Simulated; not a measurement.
# Mg_Cd in MgCdC2O6 (R-3), charge +1, part 2 of 3

How does the lattice of MgCdC2O6 (R-3) respond to Mg_Cd at charge +1, and which states lie at the filling edge? The model is a cell of 80 host atoms with 1 Cd taken out and 1 Mg put in.

Plane-wave PAW DFT, PBEsol; relaxation and single points of a defect supercell at fixed charge in a uniform background.

So far: Starting point; Relaxing the atoms, PBEsol.

### 3. Relaxation

Level of this step: plane-wave PAW DFT, PBEsol; relaxation of all atoms of a defect supercell at fixed charge in a uniform background.

Each atom starts 0.05 Å or so off its site in a random direction: a symmetric start keeps its symmetry, and would miss off-centre moves and Jahn–Teller distortions. Forces are taken at one point at (¼, ¼, ¼). The cell holds 1 electron fewer than the neutral one, with a uniform background that keeps it neutral on the whole. The electron count is odd, so at least one spin is unpaired; this run locks the moment at 1 μB.

The mend: a small smearing, so that levels that cross can share an electron.

Contents of qp1_M1.relax_smeared/input.yaml:

```yaml
crystal:
  lattice:
    - [4.79420872, 2.76793773, 10.33358203]
    - [-4.79420872, 2.76793773, 10.33358203]
    - [0.0, -5.53587536, 10.33358206]
  atoms:
    - { symbol: Mg, position: [0.25, 0.25, 0.25] }
    - { symbol: Cd, position: [0.0, 0.0, 0.0] }
    - { symbol: C, position: [0.12257724, 0.12257724, 0.12257724] }
    - { symbol: C, position: [0.37742276, 0.37742276, 0.37742276] }
    - { symbol: O, position: [0.24990548, 0.48207437, 0.13630137] }
    - { symbol: O, position: [0.48207437, 0.13630137, 0.24990548] }
    - { symbol: O, position: [0.13630137, 0.24990548, 0.48207437] }
    - { symbol: O, position: [0.25009452, 0.01792563, 0.36369863] }
    - { symbol: O, position: [0.01792563, 0.36369863, 0.25009452] }
    - { symbol: O, position: [0.36369863, 0.25009452, 0.01792563] }
    - { symbol: Mg, position: [0.25, 0.25, 0.75] }
    - { symbol: Cd, position: [0.0, 0.0, 0.5] }
    - { symbol: C, position: [0.12257724, 0.12257724, 0.62257724] }
    - { symbol: C, position: [0.37742276, 0.37742276, 0.87742276] }
    - { symbol: O, position: [0.24990548, 0.48207437, 0.63630137] }
    - { symbol: O, position: [0.48207437, 0.13630137, 0.74990548] }
    - { symbol: O, position: [0.13630137, 0.24990548, 0.98207437] }
    - { symbol: O, position: [0.25009452, 0.01792563, 0.86369863] }
    - { symbol: O, position: [0.01792563, 0.36369863, 0.75009452] }
    - { symbol: O, position: [0.36369863, 0.25009452, 0.51792563] }
    - { symbol: Mg, position: [0.25, 0.75, 0.25] }
    - { symbol: Cd, position: [0.0, 0.5, 0.0] }
    - { symbol: C, position: [0.12257724, 0.62257724, 0.12257724] }
    - { symbol: C, position: [0.37742276, 0.87742276, 0.37742276] }
    - { symbol: O, position: [0.24990548, 0.98207437, 0.13630137] }
    - { symbol: O, position: [0.48207437, 0.63630137, 0.24990548] }
    - { symbol: O, position: [0.13630137, 0.74990548, 0.48207437] }
    - { symbol: O, position: [0.25009452, 0.51792563, 0.36369863] }
    - { symbol: O, position: [0.01792563, 0.86369863, 0.25009452] }
    - { symbol: O, position: [0.36369863, 0.75009452, 0.01792563] }
    - { symbol: Mg, position: [0.25, 0.75, 0.75] }
    - { symbol: Cd, position: [0.0, 0.5, 0.5] }
    - { symbol: C, position: [0.12257724, 0.62257724, 0.62257724] }
    - { symbol: C, position: [0.37742276, 0.87742276, 0.87742276] }
    - { symbol: O, position: [0.24990548, 0.98207437, 0.63630137] }
    - { symbol: O, position: [0.48207437, 0.63630137, 0.74990548] }
    - { symbol: O, position: [0.13630137, 0.74990548, 0.98207437] }
    - { symbol: O, position: [0.25009452, 0.51792563, 0.86369863] }
    - { symbol: O, position: [0.01792563, 0.86369863, 0.75009452] }
    - { symbol: O, position: [0.36369863, 0.75009452, 0.51792563] }
    - { symbol: Mg, position: [0.75, 0.25, 0.25] }
    - { symbol: Cd, position: [0.5, 0.0, 0.0] }
    - { symbol: C, position: [0.62257724, 0.12257724, 0.12257724] }
    - { symbol: C, position: [0.87742276, 0.37742276, 0.37742276] }
    - { symbol: O, position: [0.74990548, 0.48207437, 0.13630137] }
    - { symbol: O, position: [0.98207437, 0.13630137, 0.24990548] }
    - { symbol: O, position: [0.63630137, 0.24990548, 0.48207437] }
    - { symbol: O, position: [0.75009452, 0.01792563, 0.36369863] }
    - { symbol: O, position: [0.51792563, 0.36369863, 0.25009452] }
    - { symbol: O, position: [0.86369863, 0.25009452, 0.01792563] }
    - { symbol: Mg, position: [0.75, 0.25, 0.75] }
    - { symbol: Cd, position: [0.5, 0.0, 0.5] }
    - { symbol: C, position: [0.62257724, 0.12257724, 0.62257724] }
    - { symbol: C, position: [0.87742276, 0.37742276, 0.87742276] }
    - { symbol: O, position: [0.74990548, 0.48207437, 0.63630137] }
    - { symbol: O, position: [0.98207437, 0.13630137, 0.74990548] }
    - { symbol: O, position: [0.63630137, 0.24990548, 0.98207437] }
    - { symbol: O, position: [0.75009452, 0.01792563, 0.86369863] }
    - { symbol: O, position: [0.51792563, 0.36369863, 0.75009452] }
    - { symbol: O, position: [0.86369863, 0.25009452, 0.51792563] }
    - { symbol: Mg, position: [0.75, 0.75, 0.25] }
    - { symbol: Cd, position: [0.5, 0.5, 0.0] }
    - { symbol: C, position: [0.62257724, 0.62257724, 0.12257724] }
    - { symbol: C, position: [0.87742276, 0.87742276, 0.37742276] }
    - { symbol: O, position: [0.74990548, 0.98207437, 0.13630137] }
    - { symbol: O, position: [0.98207437, 0.63630137, 0.24990548] }
    - { symbol: O, position: [0.63630137, 0.74990548, 0.48207437] }
    - { symbol: O, position: [0.75009452, 0.51792563, 0.36369863] }
    - { symbol: O, position: [0.51792563, 0.86369863, 0.25009452] }
    - { symbol: O, position: [0.86369863, 0.75009452, 0.01792563] }
    - { symbol: Mg, position: [0.75, 0.75, 0.75] }
    - { symbol: Mg, position: [0.5, 0.5, 0.5] }
    - { symbol: C, position: [0.62257724, 0.62257724, 0.62257724] }
    - { symbol: C, position: [0.87742276, 0.87742276, 0.87742276] }
    - { symbol: O, position: [0.74990548, 0.98207437, 0.63630137] }
    - { symbol: O, position: [0.98207437, 0.63630137, 0.74990548] }
    - { symbol: O, position: [0.63630137, 0.74990548, 0.98207437] }
    - { symbol: O, position: [0.75009452, 0.51792563, 0.86369863] }
    - { symbol: O, position: [0.51792563, 0.86369863, 0.75009452] }
    - { symbol: O, position: [0.86369863, 0.75009452, 0.51792563] }
  host:
    repeats: [2, 2, 2]
    atoms:
      - { symbol: Mg, position: [0.5, 0.5, 0.5] }
      - { symbol: Cd, position: [0.0, 0.0, 0.0] }
      # ... 8 more atoms of the perfect host
total_charge: 1
basis:
  ecutwfc: 420
  xc_grid: 2
hamiltonian:
  xc: pbesol
kpoints:
  mp_grid: { grid: [1, 1, 1], shift: [0.25, 0.25, 0.25] }
magnetization:
  spin_polarized: true
  initial_magnetization: 1
  spin_locking: { lock_magnetization: hard }
scf:
  occupations: { method: fermi_dirac, width: 0.01 }
  max_iter: 60
output:
  forces: true
  charged_corrections:
    epsilon: [3.41, 3.41, 2.62]
    static_epsilon: [8.69, 8.69, 7.25]
    defect_position: [0.5, 0.5, 0.5]
relax:
  f_tol: 0.02
  max_steps: 80
  random_displacement: { amplitude: 0.05, seed: 528 }
checkpoint:
  write: "../qp1_M1.relax_smeared.run"
  compress: false
  write_wavefunctions: true
  write_every: 100000
```

Run with:

```console
> dft run input.yaml --threads 4 --pin off --max-ram 7536MiB --backend cpu --events-out ev --progress --plain --runs-dir out
```

Numbers of over 12 decimals in the logs are rounded to 6 here.

The log of the run:

```text
[...]
Crystal: 80 atoms, lattice volume = 822.764 Å³
Basis set: ecut = 420 eV, 15995 PW (Γ), exchange–correlation on 160×160×160 points (8 copies of the dense FFT grid, shifted against one another)
Bands: 371, of which v1, the nominal top of the filled ones, is band 291 counted from 1 (290 counted from 0)
Symmetry: 1 space group operations
k-points: 1
[...]
Starting moments: Σ|m| = 1 μB on 80 of 80 sites
[...]
SCF iter   1: F=—  HF=-105439.720359 eV  |F-HF|=—  |Δ(HF+E_count)|=         —  Δρ=6.63e-2 (↑6.50e-2 ↓6.63e-2)  dr2=1.41e2  dr2_m=3.68e-1  M=1.000 μB ∫|m|=1.048 μB  β_m=0.30  ethr=3.10e-3  ⟨swp⟩=6.0  Hψ=2852  notcnv=0
[...]
SCF iter  22: F=-105388.837410 eV  HF=-105388.837410 eV  |F-HF|=2.95e-7  |Δ(HF+E_count)|=   9.20e-8  Δρ=5.75e-6 (↑1.36e-6 ↓5.75e-6)  dr2=4.29e-7  dr2_m=5.62e-8  M=1.000 μB ∫|m|=1.128 μB  ethr=2.14e-10  ⟨swp⟩=2.0  Hψ=1332  notcnv=0
SCF 1 converged in 22 iterations: F = -105388.837410 eV  dr2 = 4.29e-7
[...]
relax step   1: F+E_penalty+E_count = -105388.83740991 eV  Δ(F+E_penalty+E_count) = +0.000e0 eV  max|allowed force component| = 5.698e0 eV/Å  Δτ_max = 0.0000 Å  (22 SCF iters, dr2 threshold 1.00e-5 eV, accepted)
[...]
relax step   2: F+E_penalty+E_count = -105390.28879537 eV  Δ(F+E_penalty+E_count) = -1.451e0 eV  max|allowed force component| = 2.996e0 eV/Å  Δτ_max = 0.1933 Å  (20 SCF iters, dr2 threshold 1.00e-4 eV, accepted)
relax step   3: F+E_penalty+E_count = -105392.03802550 eV  Δ(F+E_penalty+E_count) = -1.749e0 eV  max|allowed force component| = 1.649e-1 eV/Å  Δτ_max = 0.1345 Å  (19 SCF iters, dr2 threshold 1.00e-4 eV, accepted)
relax step   4: F+E_penalty+E_count = -105392.06390058 eV  Δ(F+E_penalty+E_count) = -2.588e-2 eV  max|allowed force component| = 2.391e-2 eV/Å  Δτ_max = 0.0331 Å  (19 SCF iters, dr2 threshold 1.70e-6 eV, accepted)
SCF iter   1: F=—  HF=-105392.067613 eV  |F-HF|=—  |Δ(HF+E_count)|=         —  Δρ=2.40e-3 (↑4.01e-4 ↓2.40e-3)  dr2=1.03e-1  dr2_m=1.06e-2  M=1.000 μB ∫|m|=1.139 μB  β_m=0.30  ethr=1.84e-5  ⟨swp⟩=4.0  Hψ=1514  notcnv=0  defer=142
[...]
SCF iter  20: F=-105392.064769 eV  HF=-105392.064769 eV  |F-HF|=1.59e-9  |Δ(HF+E_count)|=  2.91e-11  Δρ=3.66e-7 (↑1.10e-7 ↓3.66e-7)  dr2=2.24e-9  dr2_m=2.23e-10  M=1.000 μB ∫|m|=1.130 μB  ethr=1.42e-12  ⟨swp⟩=1.0  Hψ=1346  notcnv=0
SCF 5 converged in 20 iterations: F = -105392.064769 eV  dr2 = 2.24e-9
relax step   5: F+E_penalty+E_count = -105392.06476861 eV  Δ(F+E_penalty+E_count) = -8.680e-4 eV  max|allowed force component| = 7.499e-3 eV/Å  Δτ_max = 0.0056 Å  (20 SCF iters, accepted)
NSCF: frozen V_eff on 1 k-points
the band table was solved once a step of the walk had ended and its energy, with any forces and stress, was formed, with the checks that follow a solve (3012 applications of the Hamiltonian). They found nothing against the state; [...]
SCF converged after 20 iterations
Stability checked in part: among states of this total moment the steps that led to this state did not find it unstable. No probe was made; neither looks for a lower state of another moment (fixed_total_moment; see scf.lower_state_search)
Magnetization: 1.0000 μB (291.0000 up, 290.0000 down)
Absolute magnetization: 1.1300 μB (∫|ρ↑−ρ↓|, with the PAW one-centre terms)
[...]
Per-site moments (μB) at R_I (Å): [(0.00022084, 0.869133), (0.010819, 0.952751), (-0.00130908, 0.531114), [... 77 left out ...]
Free energy (F): -105392.064769 eV
[...]
Internal energy: -105392.042176 eV  (E = F + TS)
E sigma→0 (E₀):  -105392.053472 eV
Entropy (-TS):   -0.022593 eV (-0.282 meV/atom)
Fermi energy:    6.194580 (↑ 8.035656, ↓ 6.194580) eV
[...]
--- Forces (eV/Å), atoms counted from 1 ---
  atom   1  Mg    -0.00013590     0.00013780    -0.00091266
  atom   2  Cd     0.00013789    -0.00026834     0.00001550
  [... 12 atoms left out ...]
  atom  15  O      0.00165836    -0.00105161    -0.00120237
  [... 10 atoms left out ...]
  atom  26  O     -0.00109341    -0.00134704    -0.00021872
  [... 6 atoms left out ...]
  atom  33  C     -0.00749913     0.00223713     0.00055561
  [... 6 atoms left out ...]
  atom  40  O      0.00119262    -0.00158288     0.00250618
  [... 3 atoms left out ...]
  atom  44  C      0.00531531    -0.00148351    -0.00015069
  [... 2 atoms left out ...]
  atom  47  O     -0.00023498     0.00214221    -0.00158985
  [... 5 atoms left out ...]
  atom  53  C      0.00225537    -0.00442173     0.00048702
  [... 5 atoms left out ...]
  atom  59  O      0.00192268     0.00208725     0.00094981
  [... 8 atoms left out ...]
  atom  68  O     -0.00086008     0.00188552     0.00181414
  [... 3 atoms left out ...]
  atom  72  Mg     0.00064861     0.00038629    -0.00050442
  [... 8 atoms left out ...]
  max |Σ_I F_I| component: 3.19e-5 eV/Å
[...]
--- Band table (eV) ---
[...]
--- Relaxed structure (5 steps of the walk, 5 accepted, 0 SCFs on fresh bases) ---
  F+E_penalty+E_count = -105392.06476861 eV   max|allowed force component| = 7.499e-3 eV/Å
  atoms:
    - { symbol: Mg, position: [0.249357, 0.248024, 0.248788] }
    - { symbol: Cd, position: [0.000701, -0.000699, 4.786347220290833e-5] }
    [... 12 atoms left out ...]
    - { symbol: O, position: [0.262211, 0.486278, 0.629449] }
    [... 10 atoms left out ...]
    - { symbol: O, position: [0.487711, 0.628655, 0.261552] }
    [... 6 atoms left out ...]
    - { symbol: C, position: [0.129502, 0.622099, 0.619873] }
    [... 6 atoms left out ...]
    - { symbol: O, position: [0.371237, 0.737825, 0.513073] }
    [... 3 atoms left out ...]
    - { symbol: C, position: [0.871877, 0.376479, 0.380289] }
    [... 2 atoms left out ...]
    - { symbol: O, position: [0.630093, 0.260771, 0.487094] }
    [... 5 atoms left out ...]
    - { symbol: C, position: [0.620519, 0.128055, 0.622907] }
    [... 5 atoms left out ...]
    - { symbol: O, position: [0.513672, 0.369920, 0.738613] }
    [... 8 atoms left out ...]
    - { symbol: O, position: [0.739154, 0.512294, 0.370738] }
    [... 3 atoms left out ...]
    - { symbol: Mg, position: [0.500672, 0.499301, 0.500093] }
    [... 8 atoms left out ...]
```

The job ended after 3.7 min (4 threads of Intel Xeon 6975P-C (Granite Rapids), shared host; peak memory 3.7 GiB; 14 min of CPU time).

Step by step:

```csv
step,energy less that of the first step (eV),largest force component (eV/Å)
1,0.0000,5.6983
2,-1.4514,2.9965
3,-3.2006,0.1649
4,-3.2265,0.0239
5,-3.2274,0.0075
```

The atoms that moved most (Å, from the sites as typed, ahead of the random displacement, the mean shift of all atoms taken out):

```
atom      dx      dy      dz  length
 O68  -0.032  -0.084  -0.099   0.134
 O47  -0.089  -0.014   0.099   0.134
 O40   0.088   0.014  -0.100   0.134
 O15   0.032   0.084   0.099   0.134
 O26   0.057  -0.070   0.099   0.134
 O59  -0.057   0.069  -0.099   0.134
 C44  -0.029  -0.033  -0.038   0.058
 C33   0.029   0.033   0.038   0.058
```

The largest force component ends at 0.0075 eV/Å, within the tolerance of 0.02 eV/Å. The energy fell by 3.23 eV, counted from the randomly displaced start.

Neighbours of Mg72 at the end:

```csv
atom,distance (Å)
O15,2.181
O68,2.181
O40,2.181
O59,2.181
O47,2.181
O26,2.181
C33,3.033
C44,3.033
C14,3.033
C24,3.033
C63,3.033
C53,3.033
```

[end of part 2 of 3]

[Logs are printed without paths, hosts, clocks, repeated set-up lines and the standing remarks that a program may print on its own settings, such as how far it seeks lower states.]

[Hosts, paths, dates, database ids (printed as entryN), source tags and the programs' standing remarks are cut or masked in the printed files.]

[A defect's name tells the site on which it was built; relaxed atoms can leave that site.]

[For some hosts the program warned that the k-mesh of the response run may be too coarse for force constants and the static dielectric constant; such warnings are not shown here.]
